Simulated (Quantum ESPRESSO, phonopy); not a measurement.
## Be2C: highest at Gamma without the LO-TO term against volume, fitted and tested on a withheld row

The database entry behind the starting cell differs from later determinations by our own check (0.1 to 0.3 % short, probably kX units), so it need not match the best structure at ambient conditions.

System: Be2C, 2 Be and 1 C in the cell, space group Fm-3m. From the study “Grüneisen parameters and expansion of Be2C (Fm-3m)”.

Method: DFT PBE, scalar-relativistic, plane waves, SSSP efficiency pseudopotentials (Quantum ESPRESSO 7.5). Settings shared by all rows: cutoff 60 Ry. The q-mesh is coarse, and the expansion can converge slowly with it.

Computed values, one withheld:

| volume (Å³/atom) | highest at Gamma without the LO-TO term (cm⁻¹) |
| --- | --- |
| 6.5722 | 723.11 |
| 6.6738 | 709.78 |
| 6.7754 | 697.06 |
| 6.8771 | ? |
| 6.9787 | 672.59 |
| 7.1142 | 657.15 |

Fit the rows given and predict the highest at Gamma without the LO-TO term at volume = 6.8771 Å³/atom.

**Law.** A mode with a constant Grüneisen parameter γ obeys ln ω = const − γ ln V, a straight line in u = ln(V/6.8771). In symbols, ln ω = c0 + c1 u, with highest at Gamma without the LO-TO term in cm⁻¹.

**Fit.** Least squares on 5 rows: the means are -0.0083386 for u and 6.5389 for ln ω; the sums about the means are Sxx = 0.00419527 and Sxy = -0.00506587. So c1 = Sxy/Sxx = -1.2075 and c0 = 6.5389 − c1 × (-0.0083386) = 6.52883.

```
volume (Å³/atom)          u    ln ω  computed      fit  computed − fit
          6.5722  -0.045348  6.5836    723.11  723.129          -0.019
          6.6738  -0.030008  6.5650    709.78  709.858          -0.078
          6.7754  -0.014899  6.5469    697.06  697.024           0.036
          6.9787   0.014666  6.5111    672.59  672.580           0.010
          7.1142   0.033896  6.4879    657.15  657.142           0.008
```

The slope gives γ = −c1 = 1.21: the frequency falls as the cell expands.

**Prediction.** At volume = 6.8771 Å³/atom, u = 0, the fit gives ln ω = 6.5288, so the law predicts 684.597 cm⁻¹. The computed value is 684.67 cm⁻¹, 0.073 above the prediction (under 0.1 % of it). The row lies between fitted rows, so this is an interpolation.

Measured cost of this study's runs, whether or not they are used above (PBE, Be2C, cutoff 60 Ry), on shared hosts:

| program | run | atoms | k-mesh | supercell | hardware | runs | wall time |
| --- | --- | --- | --- | --- | --- | --- | --- |
| Quantum ESPRESSO's pw.x | SCF | 3 | 8×8×8 | – | 8 MPI ranks of Arm Neoverse N1 | 1 | 4 s |
| Quantum ESPRESSO's pw.x | cell relaxation | 3 | 12×12×12 | – | 8 MPI ranks of Arm Neoverse N1 | 1 | 22 s |
| Quantum ESPRESSO's pw.x | SCF | 3 | 12×12×12 | – | 8 MPI ranks of Arm Neoverse N1 | 6 | 8.1 to 12 s each |
| Quantum ESPRESSO's ph.x | phonons by linear response | 3 | 12×12×12 | – | 8 MPI ranks of Arm Neoverse N1 | 6 | 2 to 2.3 min each |
| Quantum ESPRESSO's pw.x | SCF | 24 in the unit cell | 4×4×4 | 2×2×2 | 4 MPI ranks of Arm Neoverse N1 | 7 | 3.5 to 4.5 min each |

Each time is that of one step. Some steps read the files of earlier runs, which need not all be listed here.

[Logs are printed without paths, hosts, clocks, repeated set-up lines and the standing remarks that a program may print on its own settings, such as how far it seeks lower states.]

[Hosts, paths, dates, database ids (printed as entryN), source tags and the programs' standing remarks are cut or masked in the printed files.]

[A step with changed settings may run another functional than the one named; its input shows which.]
